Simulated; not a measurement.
# SrO: convergence and level of theory in optics, part 2 of 2

Aim: to see which settings the spectrum of SrO depends on, and what each costs. The cell comes from an older database entry, whose edges can differ from later determinations, mostly by under a per cent.

DFT, PBE, plane-wave PAW, default files, scalar-relativistic, independent-particle optical response without local fields.

So far, electronic dielectric constant ε∞, mean over x, y and z (by symmetry where fewer were run): step 2 (spectrum) 3.95.

The database entry behind the starting cell differs from later determinations by our own check (about 0.5 % short), so it need not match the best structure at ambient conditions.

In doubt: masses and optical values from hybrid runs of this build are listed as unsure, which bears on optical spectra.

## (6) Functional r2SCAN

Against step 2, at the same geometry, the functional and the cutoff change.

One rung up from the GGA: a meta-GGA.

This step: DFT, r2SCAN, plane-wave PAW, default files, scalar-relativistic, independent-particle optical response without local fields.

Contents of input.yaml:

```yaml
crystal:
  lattice:
    - [0.0, 2.5663, 2.5663]
    - [2.5663, 0.0, 2.5663]
    - [2.5663, 2.5663, 0.0]
  atoms:
    - { symbol: Sr, position: [0.5, 0.5, 0.5] }
    - { symbol: O, position: [0.0, 0.0, 0.0] }
kpoints:
  mp_grid: { grid: [8, 8, 8] }
scf:
  occupations: { method: fixed }
hamiltonian:
  xc: r2scan
  pseudopotentials: { kind: paw }
output:
  optics:
    e_range: [0, 20]
    de: 0.05
    sigma: 0.1
    nscf_kmesh: { grid: [10, 10, 10] }
    bands: { spectra_wanted_up_to: 20 }
```

Total energies of two functionals don't compare. The cutoff isn't typed and follows the default for these files.

Started as:

```sh
$ dft run input.yaml --threads 4 --pin off --max-ram 8192MiB --backend cpu --events-out ev --progress --plain --runs-dir out
```

Numbers of over 12 decimals in the logs are rounded to 6 here.

Log:

```text
[...]
Crystal: 2 atoms, lattice volume = 33.803 Å³
Basis set: ecut = 500 eV, 869 PW (Γ), exchange–correlation on 108×108×108 points (64 copies of the dense FFT grid, shifted against one another)
Bands: 12, of which v1, the nominal top of the filled ones, is band 8 counted from 1 (7 counted from 0)
[...]
k-points: 29 of 512
[...]
SCF 1 converged in 9 iterations: F = -4127.052765 eV  dr2 = 1.38e-12
[...]
SCF converged after 9 iterations
Free energy (F): -4127.052765 eV
[...]
Fermi energy:    7.667186 eV
[...]
(head of the table of spectra)
# eps_inf(xx yy zz) = 3.585610 3.585610 3.585610
# eps_inf_bands = all
# eps_inf_summed_bands(xx yy zz) = 3.547497 3.547497 3.547497
# eps_inf_completed(xx yy zz) = 3.585610 3.585610 3.585610
# k_sum = mesh_cells
# eps2_relative_error = 0.0008
# eps_inf_relative_error = 0.0041
# f_sum_n_eff(xx yy zz) = 12.759975 12.759975 12.759975 of n_electrons = 16.000000
# f_sum_n_eff_momentum_only(xx yy zz) = 12.521929 12.521929 12.521929
# n_bands = 27
# n_bands_set_by = photon_energy
# valid_up_to_ev = 31.018086
# evaluated_top_ev = 71.100000
# all_electron_strengths = true
# band_completion = completed
# lanczos_steps = 6
# wanted_up_to_ev = 20.000000
# change_inside_cells = 0.0003 (estimated)
```

Elapsed: 4.9 s, on 4 threads of Intel Xeon Platinum 8488C (Sapphire Rapids), shared host; peak memory 0.69 GiB.

Numbers from this step:

```
electronic dielectric constant ε∞, mean over x, y and z (by symmetry where fewer were run) : 3.586
absorption onset, first axis (α over 10⁴ cm⁻¹, or the direct gap if that lies higher)      : 3.862 eV
main peak of Im epsilon, first axis                                                        : 10.06 eV
centre of weight of the strongest loss peak in the window                                  : 12.99 eV
least direct gap on the mesh                                                               : 3.862 eV
spectra valid up to                                                                        : 31.02 eV
program's estimate of the k-sum error in Im epsilon                                        : 0.08 %
electrons in the f-sum                                                                     : 12.76
```

The Im ε has structure finer than the step of the table below, so its rows give means over 1 eV, whole bins alone (the curve runs from 0 to 20 eV). Peaks (eV: height): base run 7.5: 3.98, 9.3: 6.32, 13.4: 2.28, 19.1: 1.91; functional r2SCAN 8.1: 3.61, 10.1: 5.87, 14.4: 2.05.

The runs together. Table of Im ε by photon energy; means over each step:

```tsv
photon energy (eV)	base run	functional r2SCAN
2	0	0
3	0.0594	0
4	1.29	0.496
5	2.17	1.50
6	2.73	2.14
7	3.30	2.60
8	3.65	3.28
9	4.09	2.91
10	3.99	4.35
11	2.47	3.27
12	1.18	1.92
13	0.932	0.933
14	1.45	0.718
15	0.791	1.39
16	0.381	0.743
17	0.901	0.415
18	1.34	0.909
19	1.82	1.34
```

ε∞ goes from 3.95 to 3.59, the least direct gap goes from 3.38 to 3.86 eV, the onset goes from 3.38 to 3.86 eV and the main peak goes from 9.35 to 10.1 eV, at 1.6 times the base run's time.

## (7) Static response with local fields, r2SCAN

Perturbation theory gives the static response with local fields and the functional's kernel, and it needs no empty bands.

This step: DFT, r2SCAN, plane-wave PAW, default files, scalar-relativistic, static field response by perturbation theory with local fields.

input.yaml, the sections that differ from step 6:

```yaml
dielectric: {}
# crystal, kpoints, scf, hamiltonian: as in step 6
# output: removed
```

Log:

```text
[...]
Crystal: 2 atoms, lattice volume = 33.803 Å³
Basis set: ecut = 500 eV, 869 PW (Γ), exchange–correlation on 108×108×108 points (64 copies of the dense FFT grid, shifted against one another)
Bands: 12, of which v1, the nominal top of the filled ones, is band 8 counted from 1 (7 counted from 0)
[...]
k-points: 59 of 512 (irreducible under 8 space group operations, time reversal used)
[...]
SCF 1 converged in 9 iterations: F = -4127.052765 eV  dr2 = 8.55e-13
[...]
DFPT response loops at Γ: preconditioner auto → none (the input reference at scf.mixing.eps_inf says where Resta's filter doesn't serve); β = 0.50; Broyden in place of MSR1
SCF converged after 9 iterations
Free energy (F): -4127.052765 eV
[...]
Fermi energy:    7.667186 eV
[...]
ε∞ (high-frequency dielectric tensor):
[...]
```

The job ended after 3.3 s (4 threads; peak memory 0.63 GiB).

This step gave:

| Item | Value |
| --- | --- |
| electronic dielectric constant ε∞, mean over x, y and z (by symmetry where fewer were run) | 3.524 |

ε∞ with local fields:

```
3.52 0.00 0.00
0.00 3.52 0.00
0.00 0.00 3.52
```

Diagonal elements. Born, by row:

```tsv
atom	Z*xx (e)	Z*yy (e)	Z*zz (e)
Sr1	2.422	2.422	2.422
O2	-2.422	-2.422	-2.422
```

The ε∞ with local fields is isotropic, 3.52.

## (8) Runs side by side

Missteps, static runs and runs along another axis are left out of this table.

Times are for 4 threads of Intel Xeon Platinum 8488C (Sapphire Rapids), shared host. Results by setting:

```tsv
no.	run	electronic dielectric constant ε∞, mean over x, y and z (by symmetry where fewer were run)	least direct gap on the mesh (eV)	time	memory (GiB)
1	spectrum	3.946	3.384	3.1 s	0.62
2	base functional on a coarse mesh, 8×8×8 (k not converged)	3.872	3.384	0.86 s	0.32
3	hybrid HSE06 (k not converged)	3.171	4.875	3 min	0.96
4	functional LDA	4.075	3.225	3 s	0.61
5	functional r2SCAN	3.586	3.862	4.9 s	0.69
```

## (9) What came out

```json
{"electronic dielectric constant ε∞, mean over x, y and z (by symmetry where fewer were run) (independent particles)": "3.95", "absorption onset, first axis (α over 10⁴ cm⁻¹, or the direct gap if that lies higher)": "3.38 eV", "main peak of Im epsilon, first axis": "9.35 eV", "centre of weight of the strongest loss peak in the window, first axis": "12.2 eV", "photocurrent from vertical transitions in a film 500 nm thick on a perfect mirror (two passes), AM1.5G, no front reflection, all carriers collected": "0.621 mA/cm²", "electronic dielectric constant ε∞, mean over x, y and z (by symmetry where fewer were run) (static response with local fields, r2SCAN)": "3.52"}
```

In words: ε∞ moves most in “hybrid HSE06, against base functional on a coarse mesh, 8×8×8” (-18 %), “functional r2SCAN” (-9 %) and “functional LDA” (+3 %). Absorption passes 10⁴ cm⁻¹ from the direct gap on, 3.38 eV, in the ultraviolet, so the visible is passed. Across the runs of step 8 the electronic dielectric constant ε∞, mean over x, y and z (by symmetry where fewer were run) runs from 3.17 (hybrid HSE06 (k not converged)) to 4.08 (functional LDA), while the wall time spans a factor of 207. In the base spectrum excitons and phonon-assisted transitions are missing, and so are local fields; PBE gaps are as a rule too small, which pulls the onset down and ε∞ up. In the base run ε includes the program's bounded estimate of what the bands above those summed add.

[Logs are printed without paths, hosts, clocks, repeated set-up lines and the standing remarks that a program may print on its own settings, such as how far it seeks lower states.]

[Hosts, paths, dates, database ids (printed as entryN), source tags and the programs' standing remarks are cut or masked in the printed files.]
